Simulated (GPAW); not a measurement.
# Optical response of HfSi2

Aim: the dielectric function of HfSi2, and the optical constants that follow from it.

Main program and level: GPAW 26.7.0; DFT, PBE, plane-wave PAW (GPAW data sets), scalar-relativistic, RPA, optical limit.

### Step 1. The structure

Symmetry: Cmcm, No. 63, orthorhombic system. The conventional cell has a = 3.672 Å, b = 14.570 Å, c = 3.641 Å, α = 90.00°, β = 90.00°, γ = 90.00°. Nearest to Hf lie 10 Si at 2.67 to 3.02 Å. Si has 4 Si at 2.59 Å and 4 Hf at 2.78 to 2.79 Å nearest. Nearest to Si lie 2 Si at 2.50 Å and 6 Hf at 2.67 to 3.02 Å. Farther neighbours are not listed.

### Step 2. Ground state

First the ground state: is it a metal or has it a gap?

This step: DFT, PBE, plane-wave PAW (GPAW data sets), scalar-relativistic, ground state (GPAW 26.7.0).

gs.py

```python
from ase import Atoms
from ase.dft.bandgap import bandgap
from gpaw import GPAW, PW, FermiDirac

atoms = Atoms(['Hf', 'Hf', 'Si', 'Si', 'Si', 'Si'],
              cell=[[1.836000000000, -7.285000000000, 0.000000000000],
                    [1.836000000000, 7.285000000000, 0.000000000000],
                    [0.000000000000, 0.000000000000, 3.641000000000]],
              scaled_positions=[[0.106000000000, 0.894000000000, 0.250000000000],
                                [0.894000000000, 0.106000000000, 0.750000000000],
                                [0.750000000000, 0.250000000000, 0.250000000000],
                                [0.250000000000, 0.750000000000, 0.750000000000],
                                [0.441000000000, 0.559000000000, 0.250000000000],
                                [0.559000000000, 0.441000000000, 0.750000000000]],
              pbc=[True, True, True])
atoms.calc = GPAW(mode=PW(450), xc='PBE', kpts={'size': (6, 6, 6), 'gamma': True},
                  occupations=FermiDirac(0.05), maxiter=150, txt='gs.txt')
print('energy (eV)', atoms.get_potential_energy())
print('Fermi level (eV)', atoms.calc.get_fermi_level())
print('valence electrons', atoms.calc.get_number_of_electrons())
print('gap (eV)', bandgap(atoms.calc, output=None)[0])
print('direct gap (eV)', bandgap(atoms.calc, direct=True, output=None)[0])
atoms.calc.write('gs.gpw')
```

Run with:

```bash
$ OMP_NUM_THREADS=1 python gs.py
```

Numbers of over 12 decimals in the logs are rounded to 6 here.

What it wrote:

```text
__  _  _
 | _ |_)|_||  |
 |__||  | ||/\| - 26.7.0

Versions:
  Python: 3.12.14
  ASE:    3.29.0
  Numpy:  2.5.5
  Scipy:  1.18.1
  Libxc:  7.0.0

Input parameters:
  mode=PW(ecut=450.000000),
  kpts=MonkhorstPack(size=(6, 6, 6), gamma=True),
  maxiter=150,
  occupations=Occupations(name='fermi-dirac', width=0.05, fixmagmom=False),
  xc=XC(name='PBE')

Diagonalizing LCAO Hamiltonian
Converting LCAO to pw mode

             Si
               Hf

          Si
            Si

       Hf
         Si

Atoms  # Å, Bohr magnetons
|   | symbol |        x |         y |        z |    initial magnetic moments |
| 0 |     Hf | 1.836000 |  5.740580 | 0.910250 | ( 0.0000,  0.0000,  0.0000) |
| 1 |     Hf | 1.836000 | -5.740580 | 2.730750 | ( 0.0000,  0.0000,  0.0000) |
| 2 |     Si | 1.836000 | -3.642500 | 0.910250 | ( 0.0000,  0.0000,  0.0000) |
| 3 |     Si | 1.836000 |  3.642500 | 2.730750 | ( 0.0000,  0.0000,  0.0000) |
| 4 |     Si | 1.836000 |  0.859630 | 0.910250 | ( 0.0000,  0.0000,  0.0000) |
| 5 |     Si | 1.836000 | -0.859630 | 2.730750 | ( 0.0000,  0.0000,  0.0000) |

Unit cell  # Å
| periodic |        x |         y |        z |  lengths |     angles |
|      yes | 1.836000 | -7.285000 | 0.000000 | 7.512797 |  90.000000 |
|      yes | 1.836000 |  7.285000 | 0.000000 | 7.512797 |  90.000000 |
|      yes | 0.000000 |  0.000000 | 3.641000 | 3.641000 | 151.709251 |

Number of symmetries: 4
Symmetry operations  # r_c * U_cc + t_c -> r_c
|   | kind |            matrix            |
| 0 |  E   |  1, 0, 0,  0, 1, 0,  0, 0, 1 |
| 1 |  C2  |  0, 1, 0,  1, 0, 0,  0, 0,-1 |
| 2 |  σ   |  0,-1, 0, -1, 0, 0,  0, 0, 1 |
| 3 |  i   | -1, 0, 0,  0,-1, 0,  0, 0,-1 |

BZ-sampling:
  Number of BZ points: 216
  Number of IBZ points: 68

  Monkhorst-Pack size: [6, 6, 6]
  Monkhorst-Pack shift: [0.083333, 0.083333, 0.083333]

K-points  # in reciprocal-cell coordinates
|     |                                coordinates |     weight |
|   0 | (  0.00000000,   0.00000000,   0.00000000) | 0.00462963 |
|   1 | (  0.00000000,   0.00000000,   0.16666667) | 0.00925926 |
|   2 | (  0.00000000,   0.00000000,   0.33333333) | 0.00925926 |
|   3 | (  0.00000000,   0.00000000,   0.50000000) | 0.00462963 |
|   4 | (  0.16666667,  -0.16666667,  -0.33333333) | 0.00925926 |
|   5 | (  0.16666667,  -0.16666667,  -0.16666667) | 0.00925926 |
|   6 | (  0.16666667,  -0.16666667,   0.00000000) | 0.00925926 |
|   7 | (  0.16666667,  -0.16666667,   0.16666667) | 0.00925926 |
|   8 | (  0.16666667,  -0.16666667,   0.33333333) | 0.00925926 |
|   9 | (  0.16666667,  -0.16666667,   0.50000000) | 0.00925926 |
| ... |                                            |            |
|  67 | (  0.50000000,   0.50000000,   0.50000000) | 0.00462963 |

Plane wave coefficients: 2136
Cutoff: 450.000000 eV

Spin-components: 1 (collinear spins)
Bands:           28
Projectors:      32
Spin-degeneracy: 2
Datatype:        complex128

Parallelization:
  kpt:    1
  domain: 1
  band:   1

Density:
  Valence electrons: 40.0
  Components: 1
  Grid points: [40 40 18]
  Charge: 0.0  # |e|

Potential:
  Grid points: [40 40 18]

species:
  Hf:
    name:    Hafnium
    id:
    Z:       72.0
    valence: 12
    core:    60
    charge:  0.0  # [|e|]
    compensation charges:
      type: gauss
      rc: 0.41  # [Å]
      lmax: 2
    cutoffs:
      filter: 2.36  # [Å]
      core: 4.02  # [Å]
    projectors
    | kind |    occ | energy [eV] | rcut [Å] |
    |   5s |  2.000 |     -66.831 |    1.397 |
    |   6s |  2.000 |      -5.097 |    1.397 |
    |   5p |  6.000 |     -35.599 |    1.307 |
    |   6p |  0.000 |      -1.401 |    1.307 |
    |   5d |  2.000 |      -2.699 |    1.334 |
    |    d |        |      24.513 |    1.334 |

    Using partial waves for Hf as LCAO basis

  Si:
    name:    Silicon
    id:
    Z:       14.0
    valence: 4
    core:    10
    charge:  0.0  # [|e|]
    compensation charges:
      type: gauss
      rc: 0.33  # [Å]
      lmax: 2
    cutoffs:
      filter: 1.86  # [Å]
      core: 2.06  # [Å]
    projectors
    | kind |    occ | energy [eV] | rcut [Å] |
    |   3s |  2.000 |     -10.812 |    1.058 |
    |   3p |  2.000 |      -4.081 |    1.058 |
    |    s |        |      16.399 |    1.058 |
    |    p |        |      23.130 |    1.058 |
    |    d |        |       0.000 |    1.058 |

    Using partial waves for Si as LCAO basis

Reference energy: -851317.607552  # eV

eigensolver:
  PPCG
  Converge bands: occupied
  niter=2

density mixing:
  MSR1-Mixer
  Pratt-step length: 0.05
  Maximum mixing coefficient: 0.75
  Old densities: 10
  SVD Regularization: 0.005
  Good broyden scale: 1.0
  Trust region scale: 1.0
  Backstep threshold: 4.0
  History deletion threshold: 6.0
  Fourier metric: weight=20.0, sigma=0.015

occupation numbers:
  Fermi-Dirac:
    width: 0.0500  # eV

poisson solver:
  ecut: 3600.000000  # eV

xc functional:
  name: PBE with 2 nearest neighbor stencil

convergence criteria:
- Maximum [total energy] change in last 3 cyles: 0.0005 eV / valence electron
- Maximum integral of absolute [dens]ity change: 0.0001 electrons / valence electron
- Maximum integral of absolute [eigenst]ate change: 4e-08 eV^2 / valence electron
maximum number of iterations: 150

SCF iterations
|iter     |      energy | eigst |  dens |
|iter:   1||  -39.989349 | +0.24 |       |
|iter:   2||  -39.985667 | -1.75 | -1.18 |
|iter:   3||  -39.998832c| -1.19 | -1.22 |
|iter:   4||  -40.130033 | -1.10 | -1.65 |
|iter:   5||  -39.923249 | -1.58 | -1.59 |
|iter:   6||  -39.924913 | -3.09 | -2.18 |
|iter:   7||  -39.924943c| -4.48 | -2.75 |
|iter:   8||  -39.924946c| -5.88 | -3.61 |
|iter:   9||  -39.924946c| -7.22 | -4.06c|
|iter:  10||  -39.924946c| -7.79c| -4.75c|

Converged in 10 steps
SCF loop duration: 122.754 s (12.275 s/step)
Energy contributions relative to reference atoms: (reference = -851317.607552)

Energy contributions:
  Kinetic:          44.931693
  Coulomb:         -37.166743
  Zero:             -1.025754
  External:          0.000000
  Xc:              -46.657816
  Entropy:          -0.012652
  Spinorbit:         0.000000
  ----------------------------
  Free energy:     -39.931272
  Extrapolated:    -39.924946

dipole moment: (-0.000040, 0.000000, -0.000040)  # |e|*Ang

Fermi level: 10.367
Eigenvalues  # (at kpt = [0.000, 0.000, 0.000])
| band index |      eig [eV] | occ [0-2] |
|          0 |       -51.489 |     2.000 |
|        ... |               |           |
|         11 |         6.531 |     2.000 |
|         12 |         7.106 |     2.000 |
|         13 |         7.281 |     2.000 |
|         14 |         7.293 |     2.000 |
|         15 |         7.667 |     2.000 |
|         16 |         7.739 |     2.000 |
|         17 |         8.040 |     2.000 |
|         18 |         8.067 |     2.000 |
|         19 |        10.469 |     0.230 |
|         20 |        11.410 |     0.000 |
|         21 |        11.656 |     0.000 |
|         22 |        11.976 |     0.000 |
|         23 |        12.116 |     0.000 |
|         24 |        12.237 |     0.000 |
|         25 |        12.515 |     0.000 |
|         26 |        12.746 |     0.000 |
|         27 |        12.883 |     0.000 |

No gap
No difference between direct/indirect transitions

--- standard output ---
energy (eV) -39.924946
Fermi level (eV) 10.367322
valence electrons 40.0
gap (eV) 0.0
direct gap (eV) 0.0
```

It took 2.2 min on 1 thread of Arm Neoverse V1, shared host; peak memory 0.27 GiB.

Numbers from this step:

* energy: -39.92 eV
* Fermi energy: 10.37 eV
* electrons: 40

There are states at the Fermi level within the smearing, so the occupations stay smeared and the carriers get a Drude term.

### Step 3. Bands for the response

At the fixed density, many empty bands are solved on the mesh of the response, since the spectrum sums over them.

This step: DFT, PBE, plane-wave PAW (GPAW data sets), scalar-relativistic, bands at fixed density (GPAW 26.7.0).

nscf.py

```python
from ase.dft.bandgap import bandgap
from gpaw import GPAW, FermiDirac

calc = GPAW('gs.gpw').fixed_density(kpts={'size': (10, 10, 10), 'gamma': True}, nbands=59, convergence={'bands': 53},
                                    occupations=FermiDirac(0.05), txt='nscf.txt')
print('gap (eV)', bandgap(calc, output=None)[0])
print('direct gap (eV)', bandgap(calc, direct=True, output=None)[0])
print('top band over the Fermi level (eV)', min(calc.get_eigenvalues(kpt=k)[52] for k in range(len(calc.get_ibz_k_points()))) - calc.get_fermi_level())
calc.write('full.gpw', mode='all')
```

Run with:

```bash
$ OMP_NUM_THREADS=1 python nscf.py
```

What it wrote:

```text
Diagonalizing LCAO Hamiltonian
Converting LCAO to pw mode
convergence criteria:
- Maximum integral of absolute [eigenst]ate change: 4e-08 eV^2 / valence electron
maximum number of iterations: 150

SCF iterations
|iter     |      energy | eigst |  dens |
|iter:   1||             | +2.70 |       |
|iter:   2||             | +1.69 |       |
|iter:   3||             | +0.75 |       |
|iter:   4||             | -0.10 |       |
|iter:   5||             | -1.01 |       |
|iter:   6||             | -1.88 |       |
|iter:   7||             | -2.75 |       |
|iter:   8||             | -3.61 |       |
|iter:   9||             | -4.44 |       |
|iter:  10||             | -5.27 |       |
|iter:  11||             | -6.08 |       |
|iter:  12||             | -6.84 |       |
|iter:  13||             | -7.45c|       |
SCF steps: 13
  __  _  _
 | _ |_)|_||  |
 |__||  | ||/\| - 26.7.0

Versions:
  Python: 3.12.14
  ASE:    3.29.0
  Numpy:  2.5.5
  Scipy:  1.18.1
  Libxc:  7.0.0

Input parameters:
  mode=PW(ecut=450.000000),
  convergence={'bands': 53},
  gpts=array([40, 40, 18]),
  kpts=MonkhorstPack(size=(10, 10, 10), gamma=True),
  maxiter=150,
  nbands=59,
  occupations=Occupations(name='fermi-dirac', width=0.05, fixmagmom=False),
  parallel={},
  xc=XC(name='PBE')

--- standard output ---
gap (eV) 0.0
direct gap (eV) 0.0
top band over the Fermi level (eV) 16.473568
```

Wall time 23 min (1 thread); peak memory 0.93 GiB.

(Part 1 of 2 ends here.)

[Machine, clock and banner lines and Python warnings are left out of the logs.]

[Logs are printed without paths, hosts, clocks, repeated set-up lines and the standing remarks that a program may print on its own settings, such as how far it seeks lower states.]

[Hosts, paths, dates, database ids (printed as entryN), source tags and the programs' standing remarks are cut or masked in the printed files.]
